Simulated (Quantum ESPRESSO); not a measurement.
# Dielectric function and optical constants of TlBr, part 3 of 3

Wanted: where TlBr starts to absorb, how strongly, and its refractive index.

Quantum ESPRESSO 7.5; DFT, PBE, plane waves with norm-conserving potentials (PseudoDojo), scalar-relativistic, independent-particle optical response without local fields and without the non-local commutator.

So far. Step 2 (Ground state): There is a gap, 1.86 eV on this mesh (points off the mesh can give less), so no carriers' term is needed.

## Step 5: Dielectric function

With the density converged, the vertical transitions are summed over the zone.

This step: DFT, PBE, plane waves with norm-conserving potentials (PseudoDojo), scalar-relativistic, independent-particle optical response without local fields and without the non-local commutator (Quantum ESPRESSO 7.5).

Input file epsilon.in:

```
&inputpp
  prefix = 'x'
  outdir = './tmp'
  calculation = 'eps'
/
&energy_grid
  smeartype = 'gauss'
  intersmear = 0.2
  wmin = 0.0
  wmax = 22
  nw = 500
/
```

Run with:

```
$ mpirun -n 4 epsilon.x -nk 4 -in epsilon.in
```

The program printed:

```text
[banner, memory and clock lines left out]

     Broadcasting variables...

     IMPORTANT: XC functional enforced from input :
     Exchange-correlation= PBE
                           (   1   4   3   4   0   0   0)
     Any further DFT definition will be discarded

     G-vector sticks info

     Fermi energy [eV] is:  5.22278
     The system is a dielectric...
     metallic system: redefining wmin =     0.000000

     Performing eps calculation...

     xx,yy,zz plasmon frequences [eV] are:    13.739540753   13.739540664   13.739540858
```

Elapsed: 2.1 s, on 4 MPI ranks of Arm Neoverse V1, shared host; peak memory 0.05 GiB; 8 s of CPU time.

This step gave:

```
electronic dielectric constant ε∞, mean over x, y and z (by symmetry where fewer were run) : 5.139
main peak of Im epsilon, first axis                                                        : 4.788 eV
centre of weight of the strongest loss peak in the window                                  : 17.36 eV
```

Some rows of epsi_x.dat:

```text
# energy grid [eV]     epsi_x  epsi_y  epsi_z
#
    0.176352705    0.006758812    0.006758812    0.006758812
    1.234468938    0.061906430    0.061906430    0.061906431
    2.292585170    0.472724523    0.472724523    0.472724525
    3.350701403    2.144525942    2.144525941    2.144525944
    4.408817635    7.437002969    7.437002968    7.437002972
    5.466933868    6.936859604    6.936859602    6.936859608
    6.525050100    3.586940357    3.586940354    3.586940362
    7.583166333    1.816140748    1.816140745    1.816140753
    8.641282565    2.390909568    2.390909564    2.390909574
    9.699398798    2.291925511    2.291925507    2.291925519
   10.757515030    1.079582115    1.079582110    1.079582124
   11.815631263    1.503354741    1.503354736    1.503354752
   12.873747495    1.326011563    1.326011556    1.326011574
   13.931863727    1.059926882    1.059926874    1.059926896
   14.989979960    0.911695373    0.911695363    0.911695389
   16.048096192    0.754555201    0.754555188    0.754555218
   17.106212425    0.565893214    0.565893199    0.565893235
   18.164328657    0.483088861    0.483088842    0.483088885
   19.222444890    0.392664380    0.392664355    0.392664407
   20.280561122    0.230712806    0.230712774    0.230712838
   21.338677355    0.298939826    0.298939783    0.298939865
```

The Im ε, any direction has structure finer than the step of the table below, so its rows give means over 0.5 eV, whole bins alone (the curve runs from 0 to 22 eV). Peaks (eV: height): 4.81: 11.1, 5.47: 6.94, 9.48: 3.44.

Values under the direct gap are tails of Lorentzian lines. Table of Im ε, any direction by photon energy; means over each step:

```csv
photon energy (eV),"Im ε, any direction"
0.5,0.0200
1.0,0.0459
1.5,0.0940
2.0,0.402
2.5,1.18
3.0,2.17
3.5,3.23
4.0,5.74
4.5,7.59
5.0,8.97
5.5,5.72
6.0,4.00
6.5,3.22
7.0,2.89
7.5,1.99
8.0,1.19
8.5,2.28
9.0,2.22
9.5,2.68
10.0,2.10
10.5,0.958
11.0,1.22
11.5,1.21
12.0,1.24
12.5,1.21
13.0,1.21
13.5,1.52
14.0,1.02
14.5,1.02
15.0,0.880
15.5,0.963
16.0,0.782
16.5,0.744
17.0,0.518
17.5,0.462
18.0,0.453
18.5,0.515
19.0,0.437
19.5,0.363
20.0,0.258
20.5,0.288
21.0,0.317
21.5,0.283
```

The Re ε, any direction by photon energy:

| photon energy (eV) | Re ε, any direction |
| --- | --- |
| 0 | 5.14 |
| 1 | 5.35 |
| 2 | 6.39 |
| 3 | 7.37 |
| 4 | 8.17 |
| 5 | -0.0947 |
| 6 | 0.125 |
| 7 | 0.171 |
| 8 | 0.680 |
| 9 | 0.993 |
| 10 | -0.0982 |
| 11 | 0.418 |
| 12 | 0.366 |
| 13 | 0.413 |
| 14 | 0.0362 |
| 15 | 0.350 |
| 16 | 0.314 |
| 17 | 0.333 |
| 18 | 0.461 |
| 19 | 0.340 |
| 20 | 0.468 |
| 21 | 0.618 |
| 22 | 0.695 |

The refractive index n and extinction k by photon energy:

| photon energy (eV) | n | k |
| --- | --- | --- |
| 0 | 2.27 | 0 |
| 1 | 2.31 | 0.00976 |
| 2 | 2.53 | 0.0699 |
| 3 | 2.73 | 0.305 |
| 4 | 3.02 | 0.965 |
| 5 | 2.09 | 2.11 |
| 6 | 1.39 | 1.34 |
| 7 | 1.22 | 1.15 |
| 8 | 1.01 | 0.587 |
| 9 | 1.31 | 0.857 |
| 10 | 1.09 | 1.14 |
| 11 | 0.906 | 0.635 |
| 12 | 0.899 | 0.665 |
| 13 | 0.881 | 0.603 |
| 14 | 0.701 | 0.675 |
| 15 | 0.818 | 0.565 |
| 16 | 0.745 | 0.492 |
| 17 | 0.691 | 0.381 |
| 18 | 0.748 | 0.315 |
| 19 | 0.668 | 0.326 |
| 20 | 0.704 | 0.168 |
| 21 | 0.811 | 0.197 |
| 22 | 0.845 | 0.137 |

The reflectivity at normal incidence, any direction has structure finer than the step of the table below, so its rows give means over 0.5 eV, whole bins alone (the curve runs from 0 to 22 eV). Peaks (eV: height): 4.94: 41.2, 5.56: 38.7, 6.22: 35.7, 6.70: 29.6, 7.36: 29.8, 9.70: 27.6, 10.18: 35.9.

Reflectivity at normal incidence, any direction against photon energy; means over each step:

```csv
photon energy (eV),"reflectivity at normal incidence, any direction (%)"
0.5,15.2
1.0,15.7
1.5,16.7
2.0,18.5
2.5,21.0
3.0,21.9
3.5,24.2
4.0,28.7
4.5,31.1
5.0,39.7
5.5,35.6
6.0,31.0
6.5,26.3
7.0,26.0
7.5,26.2
8.0,10.2
8.5,14.2
9.0,14.2
9.5,21.5
10.0,25.8
10.5,21.2
11.0,11.1
11.5,9.31
12.0,11.6
12.5,9.25
13.0,9.24
13.5,13.9
14.0,15.1
14.5,10.9
15.0,10.8
15.5,12.1
16.0,10.2
16.5,15.4
17.0,9.62
17.5,8.17
18.0,5.35
18.5,5.65
19.0,6.57
19.5,5.18
20.0,4.03
20.5,2.16
21.0,2.41
21.5,2.15
```

The loss function −Im 1/ε at q → 0, any direction has structure finer than the step of the table below, so its rows give means over 1 eV, whole bins alone (the curve runs from 0 to 22 eV). Peaks (eV: height): 10.5: 1.32, 14.1: 1.10, 15.2: 1.12, 15.9: 1.25, 16.8: 1.82, 17.5: 1.64, 19.0: 1.44.

Values under the direct gap are tails of Lorentzian lines. Table of loss function −Im 1/ε at q → 0, any direction by energy loss; means over each step:

energy loss (eV), loss function −Im 1/ε at q → 0, any direction and a bar:
```
        1       0.00 
        2       0.01 
        3       0.04 #
        4       0.07 #
        5       0.12 ##
        6       0.25 #####
        7       0.34 #######
        8       0.54 ##########
        9       0.38 #######
       10       0.53 ##########
       11       0.82 ################
       12       0.69 #############
       13       0.66 #############
       14       0.88 #################
       15       0.95 ##################
       16       1.12 #####################
       17       1.56 ##############################
       18       1.15 ######################
       19       1.24 ########################
       20       0.87 #################
       21       0.67 #############
```

Optical constants at common wavelengths, from n + ik = √ε:

```csv
wavelength (nm),n,k,R (%),1/α
1550,2.30,0.007,15.4,17 µm
1064,2.33,0.012,16.0,7.0 µm
800,2.39,0.020,16.8,3.1 µm
633,2.51,0.056,18.5,898 nm
405,2.80,0.394,23.3,82 nm
308,3.01,1.015,29.7,24 nm
248,2.09,2.113,40.3,9.3 nm
```

Below the direct gap, k and the depth come from the tails of the Lorentzian lines, not from transitions.

## Step 6: Summary of results

| Quantity | Value |
| --- | --- |
| electronic dielectric constant ε∞, mean over x, y and z (by symmetry where fewer were run) (independent particles) | 5.14 |
| main peak of Im epsilon, first axis | 4.79 eV |
| centre of weight of the strongest loss peak in the window, first axis | 17.4 eV |

At this level (PBE, independent particles) TlBr has ε∞ = 5.14 and n = 2.30 at 1550 nm, and Im ε peaks at 4.8 eV. Distinct maxima of Im ε, read by a parabola through the highest points, lie at 4.39 eV (7.5), 4.79 eV (11), 5.47 eV (6.9) and 6.13 eV (4.5). Excitons and phonon-assisted transitions are missing, and so are local fields; PBE gaps are as a rule too small, which pulls the onset down and ε∞ up, while the missing spin-orbit coupling works the other way with such heavy atoms. Spin-orbit coupling is left out although heavy atoms are present. epsilon.x leaves out the commutator of the non-local potential, so its intensities are off, as a rule too high. The sum runs over mesh points, so small or evenly spaced maxima can still be ripples of the mesh.

[Machine, clock, banner and «Message from routine» lines are left out of the logs.]

[Logs are printed without paths, hosts, clocks, repeated set-up lines and the standing remarks that a program may print on its own settings, such as how far it seeks lower states.]

[Hosts, paths, dates, database ids (printed as entryN), source tags and the programs' standing remarks are cut or masked in the printed files.]
